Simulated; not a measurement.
**G0W0 on several functionals: SnPHO3 (Cc)**

Aim: G0W0 for SnPHO3 (Cc) on several starting functionals, at one mesh, band count and screening cutoff.

Program: an electronic-structure code. Level of theory: G0W0 on several functionals, plane waves, PAW. Results are calculated unless marked as measured.

### Step 1. Set-up

Symmetry: Cc, No. 9, monoclinic system. The conventional cell has a = 7.076 Å, b = 12.347 Å, c = 4.682 Å, α = 90.00°, β = 120.93°, γ = 90.00°. Nearest to Sn lie 3 O at 2.17 to 2.24 Å. H has 1 P at 1.41 Å nearest. P has 1 H at 1.41 Å and 3 O at 1.54 to 1.55 Å nearest. O has 1 P at 1.54 Å and 1 Sn at 2.24 Å nearest. Nearest to O lie 1 P at 1.54 Å and 1 Sn at 2.17 Å. O has 1 P at 1.55 Å and 1 Sn at 2.19 Å nearest. Farther neighbours and most contacts between anions are not listed.

Coordinates:

```cif
data_structure
_symmetry_space_group_name_H-M 'P 1'
_symmetry_Int_Tables_number 1
_cell_length_a 7.1153
_cell_length_b 7.1153
_cell_length_c 4.6819
_cell_angle_alpha 104.807
_cell_angle_beta 104.807
_cell_angle_gamma 120.368
_cell_volume 175.43
loop_
_atom_site_label
_atom_site_type_symbol
_atom_site_fract_x
_atom_site_fract_y
_atom_site_fract_z
_atom_site_occupancy
Sn1 Sn 0.03463 0.75762 0.94131 1
Sn2 Sn 0.75762 0.03463 0.44131 1
H3 H 0.41254 0.30196 0.89693 1
H4 H 0.30196 0.41254 0.39693 1
P5 P 0.63862 0.36570 0.10893 1
P6 P 0.36570 0.63862 0.60893 1
O7 O 0.76269 0.60704 0.41906 1
O8 O 0.60704 0.76269 0.91906 1
O9 O 0.56563 0.14316 0.17399 1
O10 O 0.14316 0.56563 0.67399 1
O11 O 0.79227 0.39886 0.91665 1
O12 O 0.39886 0.79227 0.41665 1
```

Geometry: measured cell, ions relaxed with PBE. The runs that relaxed it are not among those shown.

### Step 2. G0W0 on LDA

Now the one-shot GW correction: screening in the RPA, then the self-energy of the levels asked for. This step takes PAW set soft_1 files.

This step: G0W0 on LDA, plane waves, PAW; PAW set soft_1.

input.yaml

```yaml
crystal:
  lattice:
    - [3.53785, -6.1734, 0.0]
    - [3.53785, 6.1734, 0.0]
    - [-2.4064519505, 0.0, 4.0161146174]
  atoms:
    - { symbol: Sn, position: [0.0346348397, 0.7576168482, 0.9413116492] }
    - { symbol: Sn, position: [0.7576168482, 0.0346348397, 0.4413116492] }
    - { symbol: H, position: [0.4125363365, 0.3019608886, 0.896928282] }
    - { symbol: H, position: [0.3019608886, 0.4125363365, 0.396928282] }
    - { symbol: P, position: [0.6386177545, 0.3656956079, 0.108934328] }
    - { symbol: P, position: [0.3656956079, 0.6386177545, 0.608934328] }
    - { symbol: O, position: [0.762687513, 0.6070401173, 0.4190579079] }
    - { symbol: O, position: [0.6070401173, 0.762687513, 0.9190579079] }
    - { symbol: O, position: [0.5656347291, 0.1431609431, 0.173991049] }
    - { symbol: O, position: [0.1431609431, 0.5656347291, 0.673991049] }
    - { symbol: O, position: [0.7922713772, 0.3988630448, 0.916646784] }
    - { symbol: O, position: [0.3988630448, 0.7922713772, 0.416646784] }
kpoints:
  mp_grid: { grid: [2, 2, 4] }
hamiltonian:
  xc: lda
  pseudopotentials: { kind: paw, paw: { folder: soft_1 }, xc_functional: pbe }
scf:
  occupations: { method: fixed }
gw:
  n_empty_bands: 398
  ecut_chi: 100
  qp_bands: [v4, c4]
  qp_kpoints: band_edges
  screening: { model: contour_deformation }
```

Command:

```console
dft run input.yaml --threads 2 --pin off --max-ram 92160MiB --backend cuda --events-out ev --progress --plain --runs-dir out --devices 1 --max-vram 13GiB
```

Numbers of over 12 decimals in the logs are rounded to 6 here.

The program printed:

```text
GPUs: using 1 of 1 available (devices: 1).
Engine: dft, x86_64-unknown-linux-gnu
Pseudopotentials: kind: paw
Pseudopotential: Sn, paw, valence charge 14, recommended cutoff 420 eV (normal), soft_1/Sn.paw
Pseudopotential: H, paw, valence charge 1, recommended cutoff 420 eV (normal), soft_1/H.paw
Pseudopotential: P, paw, valence charge 5, recommended cutoff 420 eV (normal), soft_1/P.paw
Pseudopotential: O, paw, valence charge 6, recommended cutoff 420 eV (normal), soft_1/O.paw
Functional definition: SPW92
  exchange = slater_x
  correlation = pw_c
device memory: the entry about to start is reckoned to put 2.1 GiB on a device that reports 46.3 GiB free (of which the cap on the GPU budget leaves the run 13.0 GiB)
GPU FFT provider: cuFFT
GPU libraries: cuBLAS 13.8.2, cuFFT 12.4.0, cuSOLVER 12.3.4
Crystal: 12 atoms, lattice volume = 175.428 Å³
Basis set: ecut = 420 eV, 3423 PW (Γ)
Bands: 50, of which v1, the nominal top of the filled ones, is band 38 counted from 1 (37 counted from 0)
Symmetry: 2 space group operations
Space group: Cc (ITA 9), of the structure as read, at distance tolerance 5.6e-5 Å
k-points: 9 of 16 (time reversal used)
Non-local potential: Sn, projectors of the file, l = 0: 2, l = 1: 2, l = 2: 2, l = 3: 1
Non-local potential: H, projectors of the file, l = 0: 2, l = 1: 1
Non-local potential: P, projectors of the file, l = 0: 2, l = 1: 2, l = 2: 1
Non-local potential: O, projectors of the file, l = 0: 2, l = 1: 2, l = 2: 1
PAW form: soft (Blöchl's): semilocal exchange-correlation on the pseudo side does not see the compensation charge
PAW frozen core: Sn, regenerated for the run's functional, and the local potential with it (the file was generated under x = pbe(κ = 0.804, μ = 0.219515), c = pbe(β = 0.066725))
PAW frozen core: P, regenerated for the run's functional, and the local potential with it (the file was generated under x = pbe(κ = 0.804, μ = 0.219515), c = pbe(β = 0.066725))
PAW frozen core: O, regenerated for the run's functional, and the local potential with it (the file was generated under x = pbe(κ = 0.804, μ = 0.219515), c = pbe(β = 0.066725))
PAW one-centre angular grid: Sn, 590 points (default); XC on 64 Gauss nodes
PAW one-centre angular grid: H, 110 points (default); XC on 64 Gauss nodes
PAW one-centre angular grid: P, 110 points (default); XC on 64 Gauss nodes
PAW one-centre angular grid: O, 110 points (default); XC on 64 Gauss nodes
Initial density: superposition of atomic densities (chi_scale 0.1, normalization cell, long waves kept (reshape's long-wave potential 0.29 eV rms))
Initial wavefunctions: pseudopotential atomic-orbital guess
GPU buffer pool allocated for 73728 grid points (all kernels)
GPU transforms: local potential and band sums: pruned to the plane-wave sphere, on 48×48×32
Functional: x = slater, c = lda
SCF iter   1: F=—  HF=-16579.856546 eV  |F-HF|=—  |Δ(HF+E_count)|=         —  Δρ=7.10e-2  dr2=8.07e0  ethr=3.10e-3  ⟨swp⟩=5.0  Hψ=1763  notcnv=0  defer=78
preconditioner: auto → Resta (q_TF=auto, 2.373 Å⁻¹)  ε∞=2.9  [insulator: Δε(μ)=3.812 eV  Ē_g=17.740 eV  n_scr=42 (ndim 8)  ℏωp=24.4 eV  f_vac=0.044  ε∞_Penn≈2.9]
SCF iter   2: F=—  HF=-16577.567549 eV  |F-HF|=—  |Δ(HF+E_count)|=    2.29e0  Δρ=3.36e-2  dr2=1.51e0  ethr=3.10e-3  ⟨swp⟩=3.0  Hψ=943  notcnv=0  defer=86
SCF iter   3: F=—  HF=-16577.120200 eV  |F-HF|=—  |Δ(HF+E_count)|=   4.47e-1  Δρ=1.37e-2  dr2=2.95e-1  ethr=1.99e-3  ⟨swp⟩=3.9  Hψ=854  notcnv=0  defer=89
SCF iter   4: F=—  HF=-16577.044553 eV  |F-HF|=—  |Δ(HF+E_count)|=   7.56e-2  Δρ=3.35e-3  dr2=1.62e-2  ethr=3.88e-4  ⟨swp⟩=2.3  Hψ=698  notcnv=0  defer=90
SCF iter   5: F=—  HF=-16577.042535 eV  |F-HF|=—  |Δ(HF+E_count)|=   2.02e-3  Δρ=1.26e-3  dr2=2.52e-3  ethr=2.13e-5  ⟨swp⟩=3.1  Hψ=687  notcnv=0  defer=90
SCF iter   6: F=—  HF=-16577.042552 eV  |F-HF|=—  |Δ(HF+E_count)|=   1.69e-5  Δρ=6.98e-4  dr2=7.66e-4  ethr=3.32e-6  ⟨swp⟩=2.6  Hψ=661  notcnv=0  defer=90
SCF iter   7: F=—  HF=-16577.042525 eV  |F-HF|=—  |Δ(HF+E_count)|=   2.73e-5  Δρ=1.89e-4  dr2=6.82e-5  ethr=1.01e-6  ⟨swp⟩=2.1  Hψ=564  notcnv=0  defer=88
SCF iter   8: F=—  HF=-16577.042541 eV  |F-HF|=—  |Δ(HF+E_count)|=   1.64e-5  Δρ=4.61e-5  dr2=4.15e-6  ethr=8.97e-8  ⟨swp⟩=2.7  Hψ=665  notcnv=0  defer=81
SCF iter   9: F=—  HF=-16577.042543 eV  |F-HF|=—  |Δ(HF+E_count)|=   1.77e-6  Δρ=1.82e-5  dr2=5.05e-7  ethr=5.46e-9  ⟨swp⟩=2.2  Hψ=651  notcnv=0  defer=81
SCF iter  10: F=—  HF=-16577.042543 eV  |F-HF|=—  |Δ(HF+E_count)|=   4.11e-9  Δρ=1.10e-5  dr2=1.76e-7  ethr=1.32e-10  ⟨swp⟩=16.2  Hψ=2442  notcnv=0
SCF iter  11: F=-16577.042543 eV  HF=-16577.042543 eV  |F-HF|=8.53e-9  |Δ(HF+E_count)|=   2.26e-8  Δρ=3.14e-6  dr2=1.57e-8  ethr=1.32e-10  ⟨swp⟩=2.3  Hψ=832  notcnv=0
SCF 1 converged in 11 iterations: F = -16577.042543 eV  dr2 = 1.57e-8
  greatest PAW one-centre occupation: 0.994 electrons in one spin orbital (limit 2), on the Sn atom at site 1 (counted from 0), in its partial waves of l = 2
device memory: the entry about to start is reckoned to put 2.6 GiB on a device that reports 44.5 GiB free (of which the cap on the GPU budget leaves the run 13.0 GiB)
NSCF: frozen V_eff on 9 k-points
[...]
G₀W₀ screening: q 1/9
[... further progress lines ...]
device memory: the entry about to start is reckoned to put 0.9 GiB on a device that reports 45.6 GiB free (of which the cap on the GPU budget leaves the run 13.0 GiB)
NSCF: frozen V_eff on 1 k-points
device memory: the entry about to start is reckoned to put 0.9 GiB on a device that reports 45.6 GiB free (of which the cap on the GPU budget leaves the run 13.0 GiB)
NSCF: frozen V_eff on 1 k-points
device memory: the entry about to start is reckoned to put 0.9 GiB on a device that reports 45.9 GiB free (of which the cap on the GPU budget leaves the run 13.0 GiB)
NSCF: frozen V_eff on 1 k-points
device memory: the entry about to start is reckoned to put 0.8 GiB on a device that reports 46.2 GiB free (of which the cap on the GPU budget leaves the run 13.0 GiB)
NSCF: frozen V_eff on 1 k-points
SCF converged after 11 iterations
Free energy (F): -16577.042543 eV
Harris-Foulkes:  -16577.042543 eV  (|F-HF|=8.53e-9)
Internal energy: -16577.042543 eV  (E = F + TS)
E sigma→0 (E₀):  -16577.042543 eV
Fermi energy:    4.160845 eV
--- Per-component energies (eV) ---
  E_band       = -486.968947
  E_kinetic    = 1524.643810
  E_local      = -6102.831827  (includes V_loc(G=0)·N_el)
  E_nonlocal   = 689.187391
  E_hartree    = 2593.082764
  E_xc         = -835.246880
  E_vxc        = -851.788981  (∫ρ·V_xc dr)
  E_paw        = -10419.153911  (= ΣΔE_a)
  E_vpaw       = -932.348283  (= ΣTr[D̂ρ^β])
  E_aug_tail   = 0.003271  (compensation charges beyond the density's cutoff)
  E_ewald      = -4028.393175
  E_core_change = 1.666014  (= ΣΔE_core)
  E_smearing   = -0.000000  (= −TS)
  E_closure    = -0.000000  (closes the sum)
  Σ components = -16577.042543   (vs F -16577.042543, Δ=0.00e0)
--- Band table (eV; the first three rows and the last of 9) ---
  k-point 0: bands = [... 34 lower, 2.4979, 2.5375, 3.3969, 4.1608, 7.8248, 9.0768, 9.1449, 9.3365, ... 8 higher]
  k-point 1: bands = [... 34 lower, 2.4325, 2.7876, 3.2018, 3.8841, 7.8256, 8.4791, 9.1120, 9.6917, ... 8 higher]
  k-point 2: bands = [... 34 lower, 2.8064, 2.8064, 3.3518, 3.3518, 7.6455, 7.6455, 9.5299, 9.5299, ... 8 higher]
  k-point 8: bands = [... 34 lower, 2.8367, 2.8367, 3.3948, 3.3948, 7.6981, 7.6981, 9.0403, 9.0403, ... 8 higher]
--- G₀W₀: contour deformation, 6 samples at zero and on the imaginary axis and 1 off it, 16 q-points, 398 empty bands' worth ---
  eigenvalues of the whole cell's RPA ε∞ on this k-mesh (on a slab, of 1 + 4πα/V) = 3.4096, 3.5380, 3.5851; static W/v taken at q = 0 is 0.284093
  gw.qp_kpoints: band_edges: 8 of 9 stored k-points solved, in 1 pass; an edge of the gap read off the rows below is read off those points alone
    valence top: of the k-points left out ik 7 came nearest to being solved in a further pass, in band 38 (counted from 1, as in the quasiparticle table): it holds the edge there only if its correction is more favourable than any solved in that band by at least 0.707 eV; those differ by 0.216 eV
    conduction bottom: of the k-points left out ik 7 came nearest to being solved in a further pass, in band 39 (counted from 1, as in the quasiparticle table): it holds the edge there only if its correction is more favourable than any solved in that band by at least 0.498 eV; those differ by 0.168 eV
    ik  band        ε_KS         Σx   Σc(E_QP)       V_xc       Z   E_QP_lin       E_QP  E_QP is
     0    35      2.4979   -24.0619     4.1648   -18.9691  0.7590     1.5558     1.5700  root
     0    36      2.5375   -25.4374     4.7060   -19.9258  0.7479     1.7206     1.7319  root
     0    37      3.3969   -21.8758     2.9761   -18.0550  0.7757     2.5425     2.5523  root
     0    38      4.1608   -20.5822     2.0092   -17.9422  0.7873     3.5258     3.5301  root
     0    39      7.8248    -7.7355    -3.6198   -12.4268  0.8184     8.9097     8.8963  root
     0    40      9.0768    -9.5802    -3.7345   -14.5788  0.8024    10.3630    10.3408  root
     0    41      9.1449    -7.0455    -3.9573   -12.1532  0.8126    10.3141    10.2953  root
     0    42      9.3365    -8.7314    -3.8511   -13.8392  0.8017    10.6170    10.5931  root
     1    35      2.4325   -24.3870     4.3140   -19.1790  0.7549     1.5248     1.5386  root
     1    36      2.7876   -24.9023     4.3839   -19.7387  0.7533     1.9979     2.0080  root
     1    37      3.2018   -21.7433     3.0172   -17.8995  0.7739     2.3656     2.3752  root
     1    38      3.8841   -20.6951     2.2130   -17.8015  0.7846     3.1980     3.2035  root
     1    39      7.8256    -8.1231    -3.6311   -12.8475  0.8159     8.9330     8.9188  root
     1    40      8.4791    -7.6773    -3.5778   -12.3271  0.8094     9.5663     9.5510  root
     1    41      9.1120    -8.6368    -3.8480   -13.7381  0.8070    10.3871    10.3652  root
     1    42      9.6917    -8.9290    -3.8516   -14.0735  0.8049    11.0088    10.9845  root
     2    35      2.8064   -24.7293     4.2104   -19.7403  0.7553     2.0179     2.0278  root
     2    36      2.8064   -24.7293     4.2104   -19.7403  0.7553     2.0179     2.0278  root
     2    37      3.3518   -21.3578     2.7347   -17.8722  0.7769     2.5934     2.6010  root
     2    38      3.3518   -21.3578     2.7347   -17.8722  0.7769     2.5934     2.6010  root
     2    39      7.6455    -7.7615    -3.4209   -12.1974  0.8164     8.6722     8.6605  root
     2    40      7.6455    -7.7615    -3.4209   -12.1974  0.8164     8.6722     8.6605  root
     2    41      9.5299    -8.6911    -3.8679   -13.8413  0.8054    10.8356    10.8121  root
     2    42      9.5299    -8.6911    -3.8679   -13.8413  0.8054    10.8356    10.8121  root
[...]
8    35      2.8367   -24.8032     4.3275   -19.6478  0.7551     1.9975     2.0088  root
     8    36      2.8367   -24.8032     4.3275   -19.6478  0.7551     1.9975     2.0088  root
     8    37      3.3948   -21.0260     2.5120   -17.7784  0.7795     2.6521     2.6591  root
     8    38      3.3948   -21.0260     2.5120   -17.7784  0.7795     2.6521     2.6591  root
     8    39      7.6981    -7.5977    -3.4074   -12.0029  0.8177     8.7072     8.6959  root
     8    40      7.6981    -7.5977    -3.4074   -12.0029  0.8177     8.7072     8.6959  root
     8    41      9.0403    -8.4052    -3.8242   -13.4561  0.8083    10.2879    10.2669  root
     8    42      9.0403    -8.4052    -3.8242   -13.4561  0.8083    10.2879    10.2669  root
```

Wall time 17 s (1 × NVIDIA H100 80GB HBM3 (shared by 6 runs) with 2 threads of AMD EPYC 7R13 (Zen 3), shared host); peak memory 1.5 GiB; 23 s of CPU time.

The column dr2 measures how far the density is from self-consistency, as an energy; F and HF (Harris–Foulkes) agree once it is small.

Numbers from this step:

| Item | Value |
| --- | --- |
| bands summed | 436 |
| RPA ε∞ on this mesh (eigenvalues) | 3.410, 3.538, 3.585 |
| plane waves in the screening matrix | 389 |
| q-points in the mesh | 16 |
| G0W0 gap on the mesh | 5.130 eV |
| k of the valence top | 0, 0, 0 |
| k of the conduction bottom | 0, 0, -0.5 |
| starting gap on the mesh | 3.485 eV |
| Z at the valence top | 0.7873 |
| Z at the conduction bottom | 0.8164 |
| least direct G0W0 gap on the computed points | 5.366 eV |

The gap on the mesh goes from 3.48 eV to 5.13 eV, a correction of +1.65 eV. Between the two edge states, bare exchange in place of the xc potential would open the gap by 7.08 eV, and correlation takes back 5.43 eV.

### Step 3. G0W0 on PBEsol

The same correction from a different start measures what one shot leaves open.

This step: G0W0 on PBEsol, plane waves, PAW; PAW set soft_1.

Edit input.yaml of step 2 so:

```diff
@@ -21,3 +21,3 @@
 hamiltonian:
-  xc: lda
+  xc: pbesol
   pseudopotentials: { kind: paw, paw: { folder: soft_1 }, xc_functional: pbe }
```

The program printed:

```text
GPUs: using 1 of 1 available (devices: 1).
[...]
GPU FFT provider: cuFFT
GPU libraries: cuBLAS 13.8.2, cuFFT 12.4.0, cuSOLVER 12.3.4
Crystal: 12 atoms, lattice volume = 175.428 Å³
Basis set: ecut = 420 eV, 3423 PW (Γ)
Bands: 50, of which v1, the nominal top of the filled ones, is band 38 counted from 1 (37 counted from 0)
Symmetry: 2 space group operations
[...]
k-points: 9 of 16 (time reversal used)
[...]
GPU buffer pool allocated for 73728 grid points (all kernels)
[...]
SCF iter   1: F=—  HF=-16781.929763 eV  |F-HF|=—  |Δ(HF+E_count)|=         —  Δρ=7.20e-2  dr2=8.22e0  ethr=3.10e-3  ⟨swp⟩=5.0  Hψ=1765  notcnv=0  defer=78
[...]
SCF iter  11: F=-16779.356685 eV  HF=-16779.356685 eV  |F-HF|=2.24e-9  |Δ(HF+E_count)|=   4.40e-8  Δρ=3.67e-6  dr2=2.26e-8  ethr=1.32e-10  ⟨swp⟩=14.9  Hψ=2327  notcnv=0
SCF 1 converged in 11 iterations: F = -16779.356685 eV  dr2 = 2.26e-8
[...]
NSCF: frozen V_eff on 9 k-points
[...]
G₀W₀ screening: q 1/9
[... further progress lines ...]
[...]
SCF converged after 11 iterations
Free energy (F): -16779.356685 eV
[...]
Internal energy: -16779.356685 eV  (E = F + TS)
E sigma→0 (E₀):  -16779.356685 eV
Fermi energy:    4.432104 eV
[...]
--- Band table (eV; the first three rows and the last of 9) ---
  k-point 0: bands = [... 34 lower, 2.7133, 2.7756, 3.6259, 4.4321, 8.1229, 9.3658, 9.4458, 9.6406, ... 8 higher]
  k-point 1: bands = [... 34 lower, 2.6581, 3.0272, 3.4420, 4.1482, 8.1174, 8.7775, 9.4168, 10.0062, ... 8 higher]
  k-point 2: bands = [... 34 lower, 3.0459, 3.0459, 3.6071, 3.6071, 7.9444, 7.9444, 9.8522, 9.8522, ... 8 higher]
  k-point 8: bands = [... 34 lower, 3.0657, 3.0657, 3.6513, 3.6513, 8.0031, 8.0031, 9.3479, 9.3479, ... 8 higher]
[...]
0    35      2.7133   -24.2142     4.2449   -18.8984  0.7598     1.6233     1.6425  root
     0    36      2.7756   -25.4328     4.7502   -19.6977  0.7496     1.7734     1.7907  root
     0    37      3.6259   -21.8275     3.0098   -17.8005  0.7771     2.5943     2.6087  root
     0    38      4.4321   -20.4773     2.0335   -17.5927  0.7890     3.5728     3.5809  root
     0    39      8.1229    -7.7013    -3.5618   -12.1202  0.8194     8.9882     8.9800  root
     0    40      9.3658    -9.4753    -3.6659   -14.1876  0.8038    10.4266    10.4121  root
     0    41      9.4458    -7.0236    -3.8865   -11.8374  0.8130    10.3848    10.3730  root
     0    42      9.6406    -8.6780    -3.7830   -13.4967  0.8032    10.6914    10.6761  root
[...]
8    39      8.0031    -7.5766    -3.3513   -11.7053  0.8187     8.7871     8.7805  root
     8    40      8.0031    -7.5766    -3.3513   -11.7053  0.8187     8.7871     8.7805  root
     8    41      9.3479    -8.3630    -3.7623   -13.1327  0.8094    10.3688    10.3553  root
     8    42      9.3479    -8.3630    -3.7623   -13.1327  0.8094    10.3688    10.3553  root
```

The job ended after 18 s (1 × NVIDIA H100 80GB HBM3 (shared by 6 runs) with 2 threads; peak memory 1.5 GiB).

This step gave:

```
bands summed                                 : 436
RPA ε∞ on this mesh (eigenvalues)            : 3.363, 3.498, 3.543
plane waves in the screening matrix          : 389
q-points in the mesh                         : 16
G0W0 gap on the mesh                         : 5.157 eV
k of the valence top                         : 0, 0, 0
k of the conduction bottom                   : 0, 0, -0.5
starting gap on the mesh                     : 3.512 eV
Z at the valence top                         : 0.7890
Z at the conduction bottom                   : 0.8174
least direct G0W0 gap on the computed points : 5.399 eV
```

Against the run with 2×2×4 mesh, 398 empty bands, screening to 100 eV, PAW set soft_1 files on LDA, the gap moves by +0.03 eV, while the start moved by +0.03 eV.

(Part 1 of 2 ends here.)

[Paths, hosts, dates, memory and timing lines, banners, echoed tables and standing remarks are left out of the program output.]

[Logs are printed without paths, hosts, clocks, repeated set-up lines and the standing remarks that a program may print on its own settings, such as how far it seeks lower states.]

[Runs of the session that timed out or met a known fault of the program may be left out.]

[Cells called generated may have been cut or substituted from an entry of the Crystallography Open Database or the Materials Project.]

[Hosts, paths, dates, database ids (printed as entryN), source tags and the programs' standing remarks are cut or masked in the printed files.]
